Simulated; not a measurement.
# vanadium_Si in SiC (P6_3mc), charge −1, part 2 of 2

How does the lattice of SiC (P6_3mc) respond to vanadium_Si at charge −1, and which states lie at the filling edge? The model is a cell of 108 host atoms with 1 Si taken out and 1 V put in.

Plane-wave PAW DFT, r2SCAN; relaxation and single points of a defect supercell at fixed charge in a uniform background.

So far: Set-up; Geometry, r2SCAN.

## Step 2: Geometry, r2SCAN (continued)

Level of this step: plane-wave PAW DFT, r2SCAN; relaxation of all atoms of a defect supercell at fixed charge in a uniform background; PAW set soft_1.

Step by step:

```tsv
step	energy less that of the first step (eV)	largest force component (eV/Å)
1	0.0000	2.0936
2	-2.8000	1.2491
3	-3.7129	0.2055
4	-3.6714	0.5987
5	-3.7235	0.0377
6	-3.7236	0.0303
7	-3.7237	0.0110
```

Relaxation step 4 was tried and not accepted.

The atoms that moved most (Å, from the sites as typed, ahead of the random displacement, the mean shift of all atoms taken out):

```tsv
atom	dx	dy	dz	length
C104	-0.027	0.004	-0.117	0.121
C71	-0.069	0.045	0.019	0.084
C107	0.058	0.024	0.046	0.078
C59	0.009	-0.064	0.044	0.078
V101	-0.017	0.000	-0.033	0.037
C33	0.017	0.001	0.018	0.025
C70	-0.015	0.009	-0.018	0.025
Si62	-0.019	0.001	-0.016	0.025
```

The largest force component ends at 0.0110 eV/Å, within the tolerance of 0.02 eV/Å. The energy fell by 3.72 eV, counted from the randomly displaced start.

Neighbours of V101 at the end:

```tsv
atom	distance (Å)
C71	1.967
C59	1.973
C104	1.978
C107	1.987
Si98	3.061
Si50	3.062
Si53	3.069
Si62	3.070
Si65	3.074
Si89	3.077
Si29	3.079
Si5	3.081
Si77	3.086
Si63	3.098
Si51	3.119
```

## Step 3: Single point on the relaxed structure

The relaxed structure is kept and the sampling changed to a 2×2×2 shifted mesh. This run also reports how far each state near the gap is spread.

The sampling is now a 2×2×2 shifted mesh.

qm1.point/input.yaml reads:

```yaml
crystal:
  checkpoint: "../qm1.relax.run"
  host: checkpoint
total_charge: -1
basis:
  ecutwfc: 500
  xc_grid: 2
hamiltonian:
  xc: r2scan
  pseudopotentials: { kind: paw, paw: { folder: soft_1 } }
kpoints:
  mp_grid: { grid: [2, 2, 2], shift: [0.5, 0.5, 0.5] }
scf:
  occupations: { method: fermi_dirac, width: 0.01 }
  max_iter: 60
output:
  forces: true
  eigenvalues: true
  charged_corrections:
    epsilon: [7.09, 7.09, 7.35]
    static_epsilon: [10.43, 10.43, 10.95]
    defect_position: [0.666667, 0.666667, 0.499722]
  eigenstates: { localisation: true }
  populations: true
  band_densities: [{ bands: [v1, v1] }, { bands: [c1, c1] }]
  write_density: true
  write_potential: true
  volumetric_format: npy
checkpoint:
  read: "../qm1.relax.run"
  write: "../qm1.point.run"
  compress: false
  write_wavefunctions: false
  write_every: 100000
```

Command:

```sh
dft run input.yaml --threads 4 --pin off --max-ram 15073MiB --backend cpu --events-out ev --progress --plain --runs-dir out
```

Numbers of over 12 decimals in the logs are rounded to 6 here.

The program printed:

```text
[...]
crystal.checkpoint: the structure is that of <dir>, a `relax` run, at its step 7: its result, under r2scan at a charge of -1 e; 108 atoms read, 0 with a starting moment; crystal.structure_sha256 for this input is
[...]
Crystal: 108 atoms, lattice volume = 1116.095 Å³
Basis set: ecut = 500 eV, 28399 PW (Γ), exchange–correlation on 144×144×240 points (8 copies of the dense FFT grid, shifted against one another)
Bands: 329, of which v1, the nominal top of the filled ones, is band 221 counted from 1 (220 counted from 0)
Symmetry: 1 space group operations
[...]
k-points: 4 of 8 (time reversal used)
[...]
Stability of the state it starts from, as read at its close in the unpolarized treatment: not read negative (Ritz values of 1 − χ₀K, real part plus size of imaginary part, from 0.85 to 1.0, by its mixing steps under no symmetry)
[...]
SCF iter  15: F=-50395.557433 eV  HF=-50395.557433 eV  |F-HF|=4.31e-8  |Δ(HF+E_count)|=   1.86e-8  Δρ=1.16e-6  dr2=4.55e-8  dr2_τ=3.13e-10  ethr=2.26e-11  ⟨swp⟩=14.0  Hψ=10593  notcnv=0
SCF 1 converged in 15 iterations: F = -50395.557433 eV  dr2 = 4.55e-8
[...]
SCF converged after 15 iterations
Free energy (F): -50395.557433 eV
[...]
Internal energy: -50395.547407 eV  (E = F + TS)
E sigma→0 (E₀):  -50395.552420 eV
Entropy (-TS):   -0.010025 eV (-0.093 meV/atom)
Fermi energy:    11.971792 eV
[...]
--- Forces (eV/Å), atoms counted from 1 ---
  atom   1  Si     0.06659863    -0.02377641     0.00799409
  atom   2  Si    -0.06894695     0.04877064     0.08237650
  [... 2 atoms left out ...]
  atom   5  Si    -0.01201469     0.01269241    -0.02493953
  [... 23 atoms left out ...]
  atom  29  Si     0.14429483    -0.06916510     0.28697987
  [... 23 atoms left out ...]
  atom  53  Si     0.06543641    -0.02175866    -0.02140874
  [... 5 atoms left out ...]
  atom  59  C     -0.05458378    -0.07566612    -0.12203091
  [... 11 atoms left out ...]
  atom  71  C      0.02806690    -0.09846726     0.17610410
  [... 17 atoms left out ...]
  atom  89  Si     0.03124682    -0.05724419     0.27573888
  [... 8 atoms left out ...]
  atom  98  Si    -0.11569669     0.05177794     0.00322227
  [... 2 atoms left out ...]
  atom 101  V     -0.15446317     0.20607220    -0.14624587
  [... 2 atoms left out ...]
  atom 104  C      0.27082589    -0.07161511     0.03678465
  [... 2 atoms left out ...]
  atom 107  C     -0.03912878     0.02323803    -0.14548938
  [... 1 atom left out ...]
  max |Σ_I F_I| component: 9.13e-2 eV/Å
[...]
F Makov-Payne    = n/a  (the rows are of the electrons' constant alone; dft place-levels tells what screens the charge)
[...]
--- Band table (eV) ---
[...]
[... further k-points left out ...]
--- Löwdin populations: 108 sites ---
  site symbol       q [e]
     0     Si      2.9399
     1     Si      2.9428
  [... 2 atoms left out ...]
     4     Si      2.9744
  [... 23 atoms left out ...]
    28     Si      2.9654
  [... 23 atoms left out ...]
    52     Si      2.9747
  [... 5 atoms left out ...]
    58      C      4.9971
  [... 11 atoms left out ...]
    70      C      5.0047
  [... 17 atoms left out ...]
    88     Si      2.9657
  [... 8 atoms left out ...]
    97     Si      2.9531
  [... 2 atoms left out ...]
   100      V     11.9292
  [... 2 atoms left out ...]
   103      C      5.0229
  [... 2 atoms left out ...]
   106      C      4.9983
  [... 1 atom left out ...]
  spilling = 0.010194 (of n_electrons = 442.000000)
--- Band densities, each state counted as filled ---
  window                                       electrons  max residual (eV)  cut levels
  bands: [v1, v1]                               2.000000             3.2e-9           0
  bands: [c1, c1]                               2.000000             2.0e-5           0
```

Run time: 4.9 min. Hardware: 4 threads of Arm Neoverse V1, shared host; peak memory 8.1 GiB; 19 min of CPU time.

Reading the cycles: dr2 is the Hartree energy of the density residual (eV), the measure of convergence; HF is the Harris–Foulkes estimate of the energy, which meets the free energy F at convergence.

Under r2SCAN at a 2×2×2 shifted mesh the largest force component on this structure is 0.29 eV/Å, so it isn't at rest in these settings.

From eigenstates.tsv, first k-point; energies on the run's zero. The participation number counts the atoms that a state is spread over, of 108; bands count from 0.

```tsv
spin	band	energy (eV)	occupation	participation	largest share on	share
both	215	8.847	2.00	45.6	V101	0.07
both	216	8.988	2.00	69.6	C107	0.03
both	217	9.002	2.00	52.2	C104	0.06
both	218	9.057	2.00	65.9	V101	0.04
both	219	9.176	2.00	80.4	V101	0.02
both	220	11.956	1.66	3.0	V101	0.57
both	221	12.071	0.00	4.0	V101	0.49
both	222	12.104	0.00	13.2	V101	0.26
both	223	12.228	0.00	26.5	V101	0.17
both	224	12.529	0.00	38.1	V101	0.13
both	225	12.547	0.00	36.4	V101	0.14
```

Löwdin populations of the atoms near the centre, and their excess over far atoms of the same element, which can also hold differences between inequivalent host sites (the log counts sites from 0):

```tsv
atom	distance from the centre (Å)	electrons	excess
V101	0.03	11.929	-
C59	1.96	4.997	0.015
C107	1.97	4.998	0.016
C71	1.97	5.005	0.023
C104	2.01	5.023	0.041
Si29	3.07	2.965	0.017
Si89	3.07	2.966	0.017
Si53	3.07	2.975	0.026
```

Valence density in the ac plane at fractional y = 0.667, through the centre, with atoms of Si and C and V within 0.45 Å of it. It is the smooth field of the valence electrons, not physical close to the nuclei.

Ten steps, logarithmic in the rise over the least value, from '_' (0 e/Å³) to '@' (11 e/Å³), each cell a mean:
```
::::::......::::::::::::......::::::::::::....::::::
====::..__..::--====--::..__..::======--..____..--==
++++==::..::--++++++++--::..::==++++++==--..::--==++
++++==--::::--==++++++--::::--==++++++==--::::--==++
::::::::..::::::::::::::::..::::::::::::::....::::::
____....::::..________..::::....________..::::..____
____::------::..____..::------::______..------::..__
__..::--==--::..____..--====--::..____::--====--::__
____..::::::..________..::::::..______..::::::::..__
____....::....______......::....______....::::....__
::::::------::::::::::::----::::======::::------::::
..::----------::....::--------++%%@@@@**----------..
::::::......::::::::::::......==%%@@%%++::....::::::
====::..__..::--====--::____..::======::..____..--==
++++==::..::--++++++++--::..::==++++++==::..::--==++
++++==--::::==++++++==--::::--==++++++==--::::--==++
::::::::..::::::::::::::::::::::------::::::..::::::
____....::::..________..::::....________..::::..____
____::------::..____..::------..______..::----::..__
__..::--==--::..____..--====--::..____::--====--::__
____..::::::..________..::::::..______..::::::::..__
____....::....________..::::....______....::::....__
..::::------::::::::::::------::::..::::------::::::
..::----------::....::----------::..::------------..
```
Columns run along a (9.2 Å), rows up along c (15.1 Å). Atoms in or near the plane, at fractional coordinates: Si at (0.00, 0.50), Si at (0.00, 0.00), C at (0.00, 0.88), C at (0.00, 0.37), Si at (0.33, 0.50), Si at (0.33, 0.00), C at (0.34, 0.87), C at (0.33, 0.37), V at (0.67, 0.50), Si at (0.67, 0.00), C at (0.67, 0.87), C at (0.66, 0.37).

Electrostatic potential energy in the ac plane at fractional y = 0.667, through the centre, with atoms of Si and C and V within 0.45 Å of it. With pseudopotentials it is smooth inside the atoms' cores, unlike the true potential.

Ten even steps from '_' (-29 eV) to '@' (13 eV), each cell a mean:
```
::::++%%@@@@**::::::::##@@@@%%++..::..==%%@@@@##==..
++##%%@@@@@@@@##****##@@@@@@@@%%##++**%%@@@@@@@@%%**
__::##@@%%@@%%--____--%%@@%%@@##..____++%%%%%%%%**__
..==####**##%%++::..++%%##**####--..::**%%**##%%##::
@@@@%%######%%@@@@@@@@%%####%%@@@@@@@@@@%%####%%@@@@
@@@@@@@@@@@@@@@@@@@@@@@@@@@@@@@@@@@@@@@@@@@@@@@@@@@@
@@@@@@%%%%%%@@@@@@@@@@@@%%%%%%@@@@@@@@@@@@%%%%@@@@@@
@@@@%%##**##%%@@@@@@@@%%##**##%%@@@@@@@@%%****%%@@@@
@@@@%%%%####%%@@@@@@@@%%####%%%%@@@@@@@@%%####%%@@@@
@@@@@@@@@@@@@@@@@@@@@@@@@@@@@@@@@@@@@@@@@@@@@@@@@@@@
==**%%@@@@@@%%**==++##%%@@@@@@%%++==++##@@@@@@%%##++
==..++%%@@%%++..==--..**%%@@%%--______::##@@@@##::::
::::**%%@@@@**::::::--##@@@@%%==______--%%@@@@##--::
++##%%@@@@@@@@##****%%@@@@@@@@%%##++**%%@@@@@@@@%%**
__::%%@@%%@@%%--____==%%@@@@@@##::__::##@@@@@@%%++__
..==####**##%%++..::**%%##**####..__..**%%**####**::
@@@@%%%%####%%@@@@@@@@%%####%%@@@@%%@@@@%%####%%@@@@
@@@@@@@@@@@@@@@@@@@@@@@@@@@@@@@@@@@@@@@@@@@@@@@@@@@@
@@@@@@%%%%%%@@@@@@@@@@@@%%%%%%@@@@@@@@@@@@%%%%@@@@@@
@@@@%%##**##%%@@@@@@@@%%##**##%%@@@@@@@@##****%%@@@@
@@@@%%%%####%%@@@@@@@@%%####%%%%@@@@@@@@%%####%%@@@@
@@@@@@@@@@@@@@@@@@@@@@@@@@@@@@@@@@@@@@@@@@@@@@@@@@@@
==**%%@@@@@@%%**++++##%%@@@@@@%%**==++##%%@@@@%%##++
==..==%%@@%%**..----..**%%@@%%==..==::::##%%%%##::::
```
Columns run along a (9.2 Å; values clipped at the 3rd and 97th percentile), rows up along c (15.1 Å). Atoms in or near the plane, at fractional coordinates: Si at (0.00, 0.50), Si at (0.00, 0.00), C at (0.00, 0.88), C at (0.00, 0.37), Si at (0.33, 0.50), Si at (0.33, 0.00), C at (0.34, 0.87), C at (0.33, 0.37), V at (0.67, 0.50), Si at (0.67, 0.00), C at (0.67, 0.87), C at (0.66, 0.37).

From the caveats of place-levels on the r2SCAN run of this state at a 2×2×2 shifted mesh, each cut to its opening words:

- charge −1: the host's ions (past the first shell or, of a walk that freed a part, those that it held) aren't shown at rest: they stand up to 0.023 Å off their sites, 0.29 [...]
- charge −1: its sublattices stand up to 0.0103 Å off the host's, which by the two runs' forces adds about +0.01 eV to its energy against the host's, and moves the band [...]

## Step 4: Results

| Property | Result |
| --- | --- |
| charge | −1 |
| total moment | none, the run has no spin polarisation |
| energy over the lowest state of this charge, uncorrected | 1.08 eV |
| energy gained in the first finished relaxation of this state as set up | 3.72 eV, from the randomly displaced start |
| largest displacement from the ideal sites | 0.12 Å |
| neighbours of V101 | C 1.97, C 1.97, C 1.98, C 1.99, Si 3.06, Si 3.06, Si 3.07, Si 3.07, Si 3.07, Si 3.08, Si 3.08, Si 3.08, Si 3.09, Si 3.10 Å |
| correction by place-levels, image charge and alignment (r2SCAN) | 0.07 eV |
| move of V101 off its site | 0.04 Å |
| states at the filling edge | filled in part |

In words: At charge −1 the cell relaxes by 3.72 eV from its start (a figure that depends in part on that start) in its first finished relaxation; after the last one (r2SCAN) atoms stand up to 0.12 Å from the ideal sites. place-levels (r2SCAN) holds charge −1 at 2 μB (lowest) and 0 μB (1.06 eV over the lowest), and puts (0/−1) at 1.79 eV above the valence top, with a gap of 2.37 eV. Another run of this charge, with another spin or start, lies 1.08 eV lower under r2SCAN at a 2×2×2 shifted mesh, so this is not the ground state. The energy fell by 3.724 eV from the randomly displaced start; against the sites as typed, C104 ends farthest off, by 0.12 Å, once the mean shift is taken out. Under r2SCAN at a 2×2×2 shifted mesh, some levels at the filling edge are filled in part, under a smearing of 0.01 eV. Limits: r2SCAN makes the gap too small and tends to spread out bound carriers; force components of up to 0.29 eV/Å remain in a run at the final settings.

[Logs are printed without paths, hosts, clocks, repeated set-up lines and the standing remarks that a program may print on its own settings, such as how far it seeks lower states.]

[Hosts, paths, dates, database ids (printed as entryN), source tags and the programs' standing remarks are cut or masked in the printed files.]

[A defect's name tells the site on which it was built; relaxed atoms can leave that site.]

[For some hosts the program warned that the k-mesh of the response run may be too coarse for force constants and the static dielectric constant; such warnings are not shown here.]
